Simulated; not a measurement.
# Angle-resolved view of bilayer GaSe, part 4 of 4

Aim: the bands that angle-resolved photoemission would see on bilayer GaSe, and the vacuum level.

From the literature, measured:
- Band energy, valence band maximum against Fermi level, 3 tetralayers: -1.3 eV (ARPES, 60 eV photons; MBE grown on bilayer graphene; 300 K; relative to Fermi level, so depends on doping and band alignment with the graphene substrate). “Tunable Quasiparticle Band Gap in Few Layer GaSe/graphene Van der Waals Heterostructures”, 2017, arxiv:1707.01288.

DFT, PBEsol, plane-wave PAW, default files, scalar-relativistic (the session's first sound run).

So far, gap on the k-mesh (eV): step 2 (the crystal that the slab is cut from) 1.11.

## Step 5: With spin–orbit coupling

This step: DFT, PBEsol, plane-wave PAW, default files, with spin-orbit coupling.

Spin–orbit coupling splits and shifts levels of heavy atoms, so the bands are solved again with spinors.

Contents of input.yaml:

```yaml
crystal:
  lattice:
    - [3.742, 0.0, 0.0]
    - [-1.871, 3.240667061, 0.0]
    - [0.0, 0.0, 27.7352]
  atoms:
    - { symbol: Se, position: [0.3333333333, 0.6666666667, 0.7246854666] }
    - { symbol: Ga, position: [0.6666666667, 0.3333333333, 0.6827612039] }
    - { symbol: Ga, position: [0.6666666667, 0.3333333333, 0.5957925062] }
    - { symbol: Se, position: [0.3333333333, 0.6666666667, 0.5539719069] }
    - { symbol: Se, position: [0.6666666667, 0.3333333333, 0.4460280931] }
    - { symbol: Ga, position: [0.3333333333, 0.6666666667, 0.4042074938] }
    - { symbol: Ga, position: [0.3333333333, 0.6666666667, 0.3172387961] }
    - { symbol: Se, position: [0.6666666667, 0.3333333333, 0.2753145334] }
kpoints:
  mp_grid: { grid: [12, 12, 1] }
  band_path:
    path:
      - [0.3333333333333, 0.3333333333333, 0.0]
      - [0.0, 0.0, 0.0]
      - [0.5, 0.0, 0.0]
      - [0.3333333333333, 0.3333333333333, 0.0]
    npoints: 20
scf:
  occupations: { method: fermi_dirac, width: 0.02 }
  n_extra_bands: 22
hamiltonian:
  xc: pbesol
  pseudopotentials: { kind: paw_fr }
output:
  forces: true
  write_potential: true
  volumetric_format: []
  fatbands: true
magnetization:
  noncollinear: true
  spin_orbit: true
```

Run with:

```sh
> dft run input.yaml --threads 4 --pin off --max-ram 12288MiB --backend cpu --events-out ev --progress --plain --runs-dir out
```

Numbers of over 12 decimals in the logs are rounded to 6 here.

The program printed:

```text
[...]
non-collinear run that drives no moment, with spin-orbit: no starting moment large enough to seed its density (crystal.atoms[].spin), no starting occupations that ask for one, no magnetisation constraint and no magnetic field, so the semilocal B_xc is pinned to zero
Crystal: 8 atoms, lattice volume = 336.333 Å³
Basis set: ecut = 420 eV, 6597 PW (Γ), exchange–correlation on 54×54×384 points (8 copies of the dense FFT grid, shifted against one another)
Bands: 138, of which v1, the nominal top of the filled ones, is band 116 counted from 1 (115 counted from 0)
Symmetry: 12 space group operations + 12 with time reversal
[...]
k-points: 19 of 144
Projection manifold: j_resolved (fully-relativistic pseudo-atomic orbitals)
[...]
SCF iter   1: F=—  HF=-36675.515563 eV  |F-HF|=—  |Δ(HF+E_count)|=         —  Δρ=2.46e-2  dr2=2.04e0  dr2_m=0.00e0 (ungated)  ethr=1.76e-3  |M|=0.00e0 ∫|m|=0.00e0 μB  |m|>n=0.0e0 m-floor=0.0e0 τ_xc=0.0e0  β_m=0.30  ⟨swp⟩=2.4  Hψ=7732  notcnv=0
[...]
spin=Noncollinear: Resta preconditioning applied to the charge; magnetization (m_x, m_y, m_z) channels mix plain (no charge-response kernel on spin).
SCF iter   2: F=—  HF=-36675.155958 eV  |F-HF|=—  |Δ(HF+E_count)|=   3.60e-1  Δρ=1.75e-2  dr2=9.19e-1  dr2_m=0.00e0 (ungated)  ethr=1.76e-3  |M|=0.00e0 ∫|m|=0.00e0 μB  |m|>n=0.0e0 m-floor=0.0e0 τ_xc=0.0e0  β_m=0.56  ⟨swp⟩=2.1  Hψ=1522  notcnv=0
[...]
SCF iter  10: F=-36674.966158 eV  HF=-36674.966158 eV  |F-HF|=1.08e-8  |Δ(HF+E_count)|=   7.20e-8  Δρ=3.17e-6  dr2=2.62e-8  dr2_m=0.00e0 (ungated)  ethr=8.62e-11  |M|=0.00e0 ∫|m|=0.00e0 μB  |m|>n=0.0e0 m-floor=0.0e0 τ_xc=0.0e0  ⟨swp⟩=17.1  Hψ=11643  notcnv=0
SCF 1 converged in 10 iterations: F = -36674.966158 eV  dr2 = 2.62e-8
  Residual-converged pass: ⟨swp⟩=3.1  Hψ=2313  notcnv=0  max |occ|·‖R‖ = 7.1e-9 eV (tolerance 1.0e-8 eV)  dr2=2.62e-8  dr2_m=0.00e0 (ungated)  dr2_onsite=2.04e-8  max |Δocc| = 3.2e-24
[...]
SCF converged after 10 iterations
Magnetization: |M| = 0.0000 μB,  M = (+0.0000, +0.0000, +0.0000) μB
Absolute magnetization: 0.0000 μB (∫|m|)
  site 0: m = (+0.0000, +0.0000, +0.0000) μB, |m| = 0.0000 μB  (R = 1.01 Å)
  site 1: m = (+0.0000, +0.0000, +0.0000) μB, |m| = 0.0000 μB  (R = 0.99 Å)
  site 2: m = (+0.0000, +0.0000, +0.0000) μB, |m| = 0.0000 μB  (R = 0.99 Å)
  site 3: m = (+0.0000, +0.0000, +0.0000) μB, |m| = 0.0000 μB  (R = 1.01 Å)
  site 4: m = (+0.0000, +0.0000, +0.0000) μB, |m| = 0.0000 μB  (R = 1.01 Å)
  site 5: m = (+0.0000, +0.0000, +0.0000) μB, |m| = 0.0000 μB  (R = 0.99 Å)
  site 6: m = (+0.0000, +0.0000, +0.0000) μB, |m| = 0.0000 μB  (R = 0.99 Å)
  site 7: m = (+0.0000, +0.0000, +0.0000) μB, |m| = 0.0000 μB  (R = 1.01 Å)
Free energy (F): -36674.966158 eV
[...]
Internal energy: -36674.966158 eV  (E = F + TS)
E sigma→0 (E₀):  -36674.966158 eV
Fermi energy:    2.540216 eV
[...]
--- Forces (eV/Å), atoms counted from 1 ---
  atom   1  Se     0.00000000    -0.00000000     0.09076276
  atom   2  Ga     0.00000000     0.00000000     0.05587386
  atom   3  Ga     0.00000000     0.00000000     0.01512474
  atom   4  Se     0.00000000    -0.00000000    -0.02066037
  atom   5  Se     0.00000000     0.00000000     0.02066037
  atom   6  Ga    -0.00000000    -0.00000000    -0.01512474
  atom   7  Ga     0.00000000    -0.00000000    -0.05587386
  atom   8  Se     0.00000000     0.00000000    -0.09076276
  max |Σ_I F_I| component: 4.16e-17 eV/Å
--- Band table (eV; the first three rows and the last of 19) ---
  k-point 0: bands = [... 112 lower, 1.0604, 1.0604, 1.7480, 1.7480, 3.2471, 3.2471, 3.8595, 3.8595, ... 18 higher]
  k-point 1: bands = [... 112 lower, 1.0998, 1.0998, 1.7969, 1.7969, 3.7933, 3.7933, 4.2286, 4.2286, ... 18 higher]
  k-point 2: bands = [... 112 lower, 1.1471, 1.1471, 1.6843, 1.6843, 4.4472, 4.4472, 4.5326, 4.5326, ... 18 higher]
  k-point 18: bands = [... 112 lower, 0.0166, 0.0166, 0.0593, 0.0593, 3.5719, 3.5719, 3.9852, 3.9852, ... 18 higher]
```

It took 4.7 min on 4 threads of Intel Xeon Platinum 8175M at 2.50GHz (Skylake/Cascade Lake), shared host; peak memory 4.1 GiB.

This step gave:

```
free energy                                                         : -36674.9662 eV
Fermi energy                                                        : 2.540 eV
gap on the k-mesh                                                   : 1.450 eV
gap on the path                                                     : 1.450 eV
least direct gap on the path                                        : 1.499 eV
valence top on path                                                 : 5.00e-4 eV
ionisation potential, upper face                                    : 5.356 eV
upper vacuum level less the lowest empty level (Kohn–Sham affinity) : 3.906 eV
ionisation potential, lower face                                    : 5.356 eV
```

Electronic bands along the path, in eV, zero at the valence-band maximum; v1 is the highest filled band, c1 the lowest empty one:

```
  point     v4     v3     v2     v1    c1    c2    c3    c4
      K  -1.78  -1.78  -1.74  -1.74  1.77  1.77  2.19  2.19
halfway  -0.72  -0.72  -0.65  -0.65  2.85  2.85  3.02  3.02
      Γ  -0.74  -0.74  -0.05  -0.05  1.45  1.45  2.06  2.06
halfway  -0.71  -0.71  -0.48  -0.48  2.12  2.12  2.41  2.41
      M  -1.93  -1.93  -1.65  -1.65  1.53  1.53  1.62  1.62
halfway  -1.78  -1.78  -1.65  -1.65  2.25  2.25  2.33  2.33
      K  -1.78  -1.78  -1.74  -1.74  1.77  1.77  2.19  2.19
```

Side by side:

```
                                                                quantity  this run  base run  difference
                                   ionisation potential, upper face (eV)    5.3563    5.3768     -0.0205
upper vacuum level less the lowest empty level (Kohn–Sham affinity) (eV)    3.9061    3.9104    -0.00430
                                                  gap on the k-mesh (eV)    1.4503    1.4664     -0.0161
```

On this path the gap is indirect, 1.45 eV, with the valence top between K and Γ and the conduction bottom at Γ. The least direct gap is 1.50 eV.

## Step 6: Results

```json
{
 "ionisation potential": "5.38 eV",
 "electron affinity (Kohn–Sham)": "3.91 eV"
}
```

**Reading.** The valence top of bilayer GaSe lies 5.38 eV below the vacuum and the lowest empty level 3.91 eV without spin–orbit coupling (5.36 and 3.91 eV with it). The gap on the path is indirect, from a point between K and Γ to Γ; with spin–orbit coupling it is indirect, from a point between K and Γ to Γ, 1.45 eV. The scalar-relativistic gap is 0.35 eV wider than in the crystal as given, the usual direction, since the bands that disperse along the stacking narrow in few sheets; relaxation of the sheet may add to it. At 21.2 eV the valence spectrum has its highest listed peak within 10.8 eV at 2.1 eV (Se 4p). At 1486.7 eV the valence spectrum has its highest listed peaks within 13 eV at 2.1 eV (Se 4p) and 6.6 eV (mixed, Ga 4s leading), and the deeper Ga 3d line at 14.6 eV is higher still (without the spin–orbit splitting that a measurement shows). The shell named is the one with most of the intensity, cross sections included, not always the one with most states there. In the main run, from 1486.7 eV towards hard X-rays the Se 4s share grows by 33 points, as its cross section falls more slowly with photon energy than those of the shells it gains on. With spin-orbit coupling on, the ionisation potential moves from 5.38 to 5.36 eV. No difference from the measured values is worked out, since they weren't matched one to one with these outputs. Semilocal functionals put filled localised shells such as Ga 3d too near the top of the filled states. The affinity uses the Kohn–Sham gap, which is too small, so the true affinity is lower and the true ionisation potential usually higher.

[Logs are printed without paths, hosts, clocks, repeated set-up lines and the standing remarks that a program may print on its own settings, such as how far it seeks lower states.]

[Hosts, paths, dates, database ids (printed as entryN), source tags and the programs' standing remarks are cut or masked in the printed files.]

[Maps of the electrostatic potential energy from the program leave out the sawtooth potential of an applied field or a dipole correction, so their vacuum need not be flat; work functions include it.]
